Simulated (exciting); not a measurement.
TlF, space group Fmmm, F K edge of atom 2, with 2 Tl at 2.59 Å, 2 Tl at 2.75 Å and 2 Tl at 3.04 Å (distorted octahedral, site symmetry mmm); the tensor is averaged over the atoms equivalent by symmetry. Method: exciting, all-electron LAPW+lo, LDA, exchange and screened direct term (singlet BSE), 4×4×4 shifted k points, 17 conduction bands, |G+q| up to 3 bohr⁻¹, full RPA screening with nempty = 39, Lorentzian half width 0.45 eV.

```
Tl F
1.0
     0.00000    2.74750    3.04000
     2.59000    0.00000    3.04000
     2.59000    2.74750    0.00000
Tl F
1 1
Cartesian
  0.0000 0.0000 0.0000
  2.5900 2.7475 3.0400
```

Energy from the Kohn–Sham onset, core level to the lowest empty state found on the meshes used; scaled to the maximum of the polarisation mean:

```
E (eV)  curve 1  curve 2  curve 3
  -3.5     0.03     0.03     0.03
  -3.0     0.04     0.03     0.03
  -2.5     0.05     0.04     0.04
  -2.0     0.08     0.06     0.05
  -1.5     0.13     0.09     0.08
  -1.0     0.24     0.14     0.12
  -0.5     0.57     0.28     0.25
   0.0     1.41     0.67     0.50
   0.5     1.07     1.14     0.74
   1.0     0.54     1.22     0.96
   1.5     0.41     0.75     1.01
   2.0     0.37     0.55     0.80
   2.5     0.34     0.56     0.63
   3.0     0.31     0.40     0.57
   3.5     0.29     0.45     0.67
   4.0     0.22     0.43     0.57
   4.5     0.16     0.29     0.42
   5.0     0.11     0.22     0.32
   5.5     0.09     0.15     0.23
   6.0     0.07     0.11     0.17
   6.5     0.06     0.08     0.12
   7.0     0.07     0.06     0.09
   7.5     0.08     0.06     0.08
   8.0     0.13     0.06     0.09
   8.5     0.26     0.07     0.09
   9.0     0.39     0.09     0.09
   9.5     0.44     0.12     0.10
  10.0     0.44     0.17     0.11
  10.5     0.52     0.22     0.12
  11.0     0.74     0.27     0.16
  11.5     0.58     0.44     0.20
  12.0     0.46     0.56     0.21
  12.5     0.48     0.58     0.27
  13.0     0.39     0.46     0.32
  13.5     0.36     0.48     0.39
  14.0     0.39     0.48     0.55
  14.5     0.41     0.47     0.58
  15.0     0.36     0.48     0.58
  15.5     0.30     0.38     0.44
  16.0     0.27     0.28     0.35
  16.5     0.20     0.22     0.32
  17.0     0.15     0.24     0.27
  17.5     0.14     0.25     0.20
  18.0     0.12     0.23     0.17
  18.5     0.10     0.21     0.18
  19.0     0.10     0.24     0.24
  19.5     0.14     0.28     0.31
  20.0     0.20     0.31     0.32
  20.5     0.21     0.30     0.35
```

The database entry behind the starting cell is an old determination (1935), so it need not match the best structure at ambient conditions.

Question: The curves are the diagonal elements of Im ε for ε ∥ a, ∥ b and ∥ c. Which is which?

Curve 1: ε ∥ c, maxima 0.1 eV (1.51), 11.0 eV (0.74) and 12.5 eV (0.49); 1 lower ones aren't listed. Curve 2: ε ∥ b, maxima 0.8 eV (1.26), 2.3 eV (0.59) and 12.3 eV (0.60); 5 lower ones aren't listed. Curve 3: ε ∥ a, maxima 1.4 eV (1.01), 3.5 eV (0.67) and 14.8 eV (0.61). A K edge probes the empty p states along ε, which follow the bonds' lengths and directions.

Measured cost of this study's runs, whether or not they are used above (exciting, LDA, LAPW, TlF, 2 atoms, k-mesh 4×4×4), all on 2 MPI ranks of Arm Neoverse V1, shared host:

| run | empty bands | runs | wall time |
| --- | --- | --- | --- |
| SCF | – | 2 | 20 to 21 s each |
| core-level BSE | 17 | 1 | 9.7 min |

Each time is that of one step. Some steps read the files of earlier runs, which need not all be listed here.

[Banner, clock and machine lines of the logs are left out without a mark of their own.]

[Logs are printed without paths, hosts, clocks, repeated set-up lines and the standing remarks that a program may print on its own settings, such as how far it seeks lower states.]

[Hosts, paths, dates, database ids (printed as entryN), source tags and the programs' standing remarks are cut or masked in the printed files.]
